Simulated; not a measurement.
# Se_C in MgAl2C2 (P-3m1), charge +1, part 2 of 2

How does the lattice of MgAl2C2 (P-3m1) respond to Se_C at charge +1, and which states lie at the filling edge? The model is a cell of 90 host atoms with 1 C taken out and 1 Se put in.

Plane-wave PAW DFT, PBEsol; relaxation and single points of a defect supercell at fixed charge in a uniform background.

So far: The starting structure; Geometry, PBEsol.

## Step 3: Levels and charges at this geometry

Level of this step: plane-wave PAW DFT, PBEsol; single point of a charged defect supercell on the structure relaxed with PBEsol.

This run also reports how far each state near the gap is spread, and the spin density at the nuclei.

Contents of qp1_M1.point/input.yaml:

```yaml
crystal:
  checkpoint: "../qp1_M1.relax.run"
  host: checkpoint
total_charge: 1
basis:
  ecutwfc: 420
  xc_grid: 2
hamiltonian:
  xc: pbesol
kpoints:
  mp_grid: { grid: [1, 1, 1], shift: [0.25, 0.25, 0.25] }
magnetization:
  spin_polarized: true
  initial_magnetization: 1
  spin_locking: { lock_magnetization: hard }
scf:
  occupations: { method: fixed }
  max_iter: 60
output:
  forces: true
  eigenvalues: true
  charged_corrections:
    epsilon: [7.69, 7.69, 8.95]
    static_epsilon: [16.28, 16.28, 31.77]
    defect_position: [0.555556, 0.444444, 0.36496]
  eigenstates: { localisation: true }
  populations: true
  efg: {}
checkpoint:
  read: "../qp1_M1.relax.run"
  write: "../qp1_M1.point.run"
  compress: false
  write_wavefunctions: false
  write_every: 100000
```

On the command line:

```bash
$ dft run input.yaml --threads 4 --pin off --max-ram 6594MiB --backend cpu --events-out ev --progress --plain --runs-dir out
```

Numbers of over 12 decimals in the logs are rounded to 6 here.

Log:

```text
[...]
crystal.checkpoint: the structure is that of <dir>, a `relax` run, at its step 8: its result, under pbesol at a charge of 1 e; 90 atoms read, 0 with a starting moment; crystal.structure_sha256 for this input is
[...]
Crystal: 90 atoms, lattice volume = 1025.713 Å³
Basis set: ecut = 420 eV, 20007 PW (Γ), exchange–correlation on 144×144×160 points (8 copies of the dense FFT grid, shifted against one another)
Bands: 312, of which v1, the nominal top of the filled ones, is band 222 counted from 1 (221 counted from 0)
Symmetry: 1 space group operations
[...]
k-points: 1
[...]
Stability of the state it starts from, as read at its close in the collinear treatment: not read negative (Ritz values of 1 − χ₀K, real part plus size of imaginary part, from 1.1 to 1.7, by its mixing steps under no symmetry); [...]
Starting moments: Σ|m| = 1 μB on 90 of 90 sites; this step starts from the density that it was given
[...]
SCF iter   1: F=—  HF=-67375.948530 eV  |F-HF|=—  |Δ(HF+E_count)|=         —  Δρ=1.04e-6 (↑1.04e-6 ↓9.85e-7)  dr2=6.34e-8  dr2_m=1.92e-10  M=1.000 μB ∫|m|=1.109 μB  β_m=0.30  ethr=4.52e-11  ⟨swp⟩=4.0  Hψ=1468  notcnv=0
[...]
SCF iter   2: F=-67375.948530 eV  HF=-67375.948530 eV  |F-HF|=7.55e-9  |Δ(HF+E_count)|=   7.01e-9  Δρ=6.32e-7 (↑6.32e-7 ↓6.11e-7)  dr2=1.87e-8  dr2_m=1.19e-10  M=1.000 μB ∫|m|=1.109 μB  ethr=1.43e-11  ⟨swp⟩=3.0  Hψ=1077  notcnv=0
SCF 1 converged in 2 iterations: F = -67375.948530 eV  dr2 = 1.87e-8
[...]
SCF converged after 2 iterations
[...]
Magnetization: 1.0000 μB (222.0000 up, 221.0000 down)
Absolute magnetization: 1.1128 μB (∫|ρ↑−ρ↓|, with the PAW one-centre terms)
[...]
Per-site moments (μB) at R_I (Å): [(0.0022172, 1.009815), (0.00388906, 0.814122), (0.00341038, 0.820841), [... 87 left out ...]
Free energy (F): -67375.948530 eV
[...]
Internal energy: -67375.948530 eV  (E = F + TS)
E sigma→0 (E₀):  -67375.948530 eV
Fermi energy:    10.611556 (↑ 10.611556, ↓ 8.535488) eV
[...]
--- Forces (eV/Å), atoms counted from 1 ---
  atom   1  Mg     0.00005213    -0.00218023    -0.00158086
  atom   2  Al     0.00260944     0.00208024    -0.00202298
  [... 30 atoms left out ...]
  atom  33  Al     0.00512418    -0.01141231     0.00035323
  [... 8 atoms left out ...]
  atom  42  Al     0.00218145     0.00413318     0.01953391
  atom  43  Al    -0.00837764     0.01125013    -0.00676312
  atom  44  C     -0.00750554     0.00113260    -0.00589681
  atom  45  Se     0.00729769     0.00292237    -0.00870942
  atom  46  Mg    -0.00158261    -0.00238063     0.00320106
  [... 26 atoms left out ...]
  atom  73  Al     0.00037334    -0.00141131     0.00010902
  atom  74  C      0.00510826    -0.00137360    -0.00726167
  [... 1 atom left out ...]
  atom  76  Mg     0.00344874    -0.00109469     0.00204316
  [... 9 atoms left out ...]
  atom  86  Mg     0.00265046     0.00225448     0.00144523
  [... 4 atoms left out ...]
  max |Σ_I F_I| component: 2.53e-5 eV/Å
--- PAW observables at the nuclei: V_zz in 10²¹ V/m², potentials from the cell's mean, atoms counted from 1 ---
  [... 64 lines on atoms farther from the defect left out ...]
  atom  33  Al V_zz =    +4.768907   η = 0.8604   by run symmetry: allowed
            electrostatic potential = -1231.115022 V   contact ρ = 10041.877467 e/Å³   contact ρ_s (e/Å³): all electrons +0.029959, valence +0.033525
  [... 16 lines on atoms farther from the defect left out ...]
  atom  42  Al V_zz =    +5.609528   η = 0.1200   by run symmetry: allowed
[...]
atom  43  Al V_zz =    +4.531472   η = 0.7411   by run symmetry: allowed
[...]
atom  44  C  V_zz =    +0.588511   η = 0.2951   by run symmetry: allowed
[...]
atom  45  Se V_zz =    -2.345659   η = 0.0941   by run symmetry: allowed
[...]
atom  46  Mg V_zz =    -0.620644   η = 0.3581   by run symmetry: allowed
[...]
atom  73  Al V_zz =    +4.769688   η = 0.8745   by run symmetry: allowed
[...]
atom  74  C  V_zz =    -0.671463   η = 0.8614   by run symmetry: allowed
[...]
atom  76  Mg V_zz =    -0.557033   η = 0.6068   by run symmetry: allowed
[...]
atom  86  Mg V_zz =    -0.653164   η = 0.2036   by run symmetry: allowed
[...]
F Makov-Payne    = n/a  (the rows are of the electrons' constant alone; dft place-levels tells what screens the charge)
[...]
--- Band table (eV) ---
[...]
--- Löwdin populations: 90 sites ---
  site symbol       q [e]    m [muB]
     0     Mg      8.3783     0.0007
     1     Al      2.4081     0.0311
  [... 30 atoms left out ...]
    32     Al      2.4018     0.0355
  [... 8 atoms left out ...]
    41     Al      2.4717     0.0656
    42     Al      2.4051     0.0327
    43      C      5.2523     0.0063
    44     Se     16.4115     0.0196
    45     Mg      8.3983     0.0013
  [... 26 atoms left out ...]
    72     Al      2.4030     0.0345
    73      C      5.2450    -0.0023
  [... 1 atom left out ...]
    75     Mg      8.4017     0.0038
  [... 9 atoms left out ...]
    85     Mg      8.3997     0.0023
  [... 4 atoms left out ...]
  spilling = 0.009316 (of n_electrons = 443.000000)
```

The job ended after 36 s (4 threads of Arm Neoverse V2, shared host; peak memory 3.2 GiB).

States next to the filling edge at the first k-point, on the run's own zero (eigenstates.tsv). The participation number counts the atoms that a state is spread over, of 90; bands count from 0.

| spin | band | energy (eV) | occupation | participation | largest share on | share |
| --- | --- | --- | --- | --- | --- | --- |
| down | 215 | 7.998 | 1.00 | 48.3 | C60 | 0.04 |
| down | 216 | 8.042 | 1.00 | 42.9 | C65 | 0.04 |
| down | 217 | 8.279 | 1.00 | 41.4 | C49 | 0.04 |
| down | 218 | 8.453 | 1.00 | 53.7 | C50 | 0.03 |
| down | 219 | 8.508 | 1.00 | 49.1 | C39 | 0.04 |
| down | 220 | 8.536 | 1.00 | 49.4 | C25 | 0.03 |
| down | 221 | 10.715 | 0.00 | 76.4 | Al42 | 0.03 |
| down | 222 | 10.901 | 0.00 | 83.0 | Al73 | 0.02 |
| down | 223 | 11.123 | 0.00 | 77.4 | Al87 | 0.02 |
| down | 224 | 11.179 | 0.00 | 82.7 | Al43 | 0.02 |
| down | 225 | 11.335 | 0.00 | 81.6 | Al42 | 0.02 |
| up | 216 | 8.035 | 1.00 | 42.8 | C65 | 0.04 |
| up | 217 | 8.274 | 1.00 | 41.2 | C49 | 0.04 |
| up | 218 | 8.447 | 1.00 | 53.7 | C50 | 0.03 |
| up | 219 | 8.503 | 1.00 | 48.8 | C39 | 0.04 |
| up | 220 | 8.529 | 1.00 | 49.0 | C25 | 0.03 |
| up | 221 | 10.612 | 1.00 | 69.0 | Al42 | 0.04 |
| up | 222 | 10.857 | 0.00 | 81.7 | Al73 | 0.02 |
| up | 223 | 11.077 | 0.00 | 72.0 | Al87 | 0.02 |
| up | 224 | 11.137 | 0.00 | 82.2 | Al43 | 0.02 |
| up | 225 | 11.282 | 0.00 | 79.1 | Al42 | 0.02 |
| up | 226 | 11.625 | 0.00 | 82.7 | Al73 | 0.02 |

Under PBEsol at one point at (¼, ¼, ¼), the highest filled state is spin up, spread over 69 of 90 atoms, and the lowest empty one, 0.10 eV above it, is spin down, spread over 76 of 90 atoms.

Löwdin populations of the atoms near the centre, and their excess over far atoms of the same element, which can also hold differences between inequivalent host sites (the log counts sites from 0):

| atom | distance from the centre (Å) | electrons | excess |
| --- | --- | --- | --- |
| Se45 | 0.27 | 16.412 | - |
| Al43 | 2.30 | 2.405 | 0.015 |
| Al73 | 2.32 | 2.403 | 0.012 |
| Al33 | 2.32 | 2.402 | 0.011 |
| Al42 | 2.37 | 2.472 | 0.081 |
| Mg86 | 2.74 | 8.400 | 0.015 |
| Mg76 | 2.74 | 8.402 | 0.017 |
| Mg46 | 2.74 | 8.398 | 0.014 |

The atoms' spheres hold 0.18 of the 1 μB, none over 0.01 μB.

Contact couplings A = (2/3) μ0 ge μB gN μN ρs / (2S h), for each element's most abundant magnetic isotope:

| atom | isotope | distance from the centre (Å) | contact spin density (e/Å³) | A (MHz) |
| --- | --- | --- | --- | --- |
| Se45 | 77Se | 0.27 | 1.31 | 166.8 |
| C85 | 13C | 3.41 | 0.203 | 33.9 |
| C5 | 13C | 3.42 | 0.202 | 33.6 |
| C50 | 13C | 5.73 | 0.193 | 32.2 |
| Al42 | 27Al | 2.37 | 0.158 | 27.2 |
| C84 | 13C | 4.75 | 0.158 | 26.3 |
| C44 | 13C | 3.28 | 0.154 | 25.6 |
| C4 | 13C | 4.76 | 0.140 | 23.3 |
| C9 | 13C | 5.00 | 0.133 | 22.1 |
| C89 | 13C | 4.99 | 0.130 | 21.7 |

From the caveats of place-levels on the PBEsol run of this state at one point at (¼, ¼, ¼), each cut to its opening words:

- charge +1 (1 μB): how wide its charge is, is not read beside other atoms or cores, and a band state would take no correction
- charge +1 (1 μB): its displacements don't fall off away from the defect: farther atoms stand 0.029 Å off the host's places

## Step 4: Results

| Property | Result |
| --- | --- |
| charge | +1 |
| total moment | 1.00 μB, locked in the input |
| energy gained in the first finished relaxation of this state as set up | 11.86 eV, from the randomly displaced start |
| largest displacement from the ideal sites | 0.32 Å |
| neighbours of Se45 | Al 2.38, Al 2.40, Al 2.40, Mg 2.59, Mg 2.59, Mg 2.59, Al 2.64 Å |
| move of Se45 off its site | 0.27 Å |
| highest filled state at the first k-point | spin up, spread over 69 of 90 atoms |
| lowest empty state at the first k-point | 0.10 eV above it, spin down, spread over 76 of 90 atoms |

**Reading.** At charge +1 the cell relaxes by 11.86 eV from its start (a figure that depends in part on that start) in its first finished relaxation; after the last one (PBEsol) atoms stand up to 0.32 Å from the ideal sites; at the first k-point the highest filled state is spread over 69 of 90 atoms and the lowest empty one lies 0.10 eV above it. place-levels (PBEsol) holds charge +1 at 1 μB, and puts (+2/+1) at 1.54 eV and (+1/0) at 1.70 eV (with band filling) above the valence top, with a gap of 1.67 eV. The energy fell by 11.856 eV from the randomly displaced start; against the sites as typed, Al73 ends farthest off, by 0.32 Å, once the mean shift is taken out. Under PBEsol the spin or a carrier reads as spread out; as far as it is, those hyperfine couplings shrink as the cell grows and aren't those of a centre alone. Limits: one k-point off the zone centre stands for the whole zone; PBEsol makes the gap too small and tends to spread out bound carriers.

[Logs are printed without paths, hosts, clocks, repeated set-up lines and the standing remarks that a program may print on its own settings, such as how far it seeks lower states.]

[Hosts, paths, dates, database ids (printed as entryN), source tags and the programs' standing remarks are cut or masked in the printed files.]

[A defect's name tells the site on which it was built; relaxed atoms can leave that site.]

[For some hosts the program warned that the k-mesh of the response run may be too coarse for force constants and the static dielectric constant; such warnings are not shown here.]
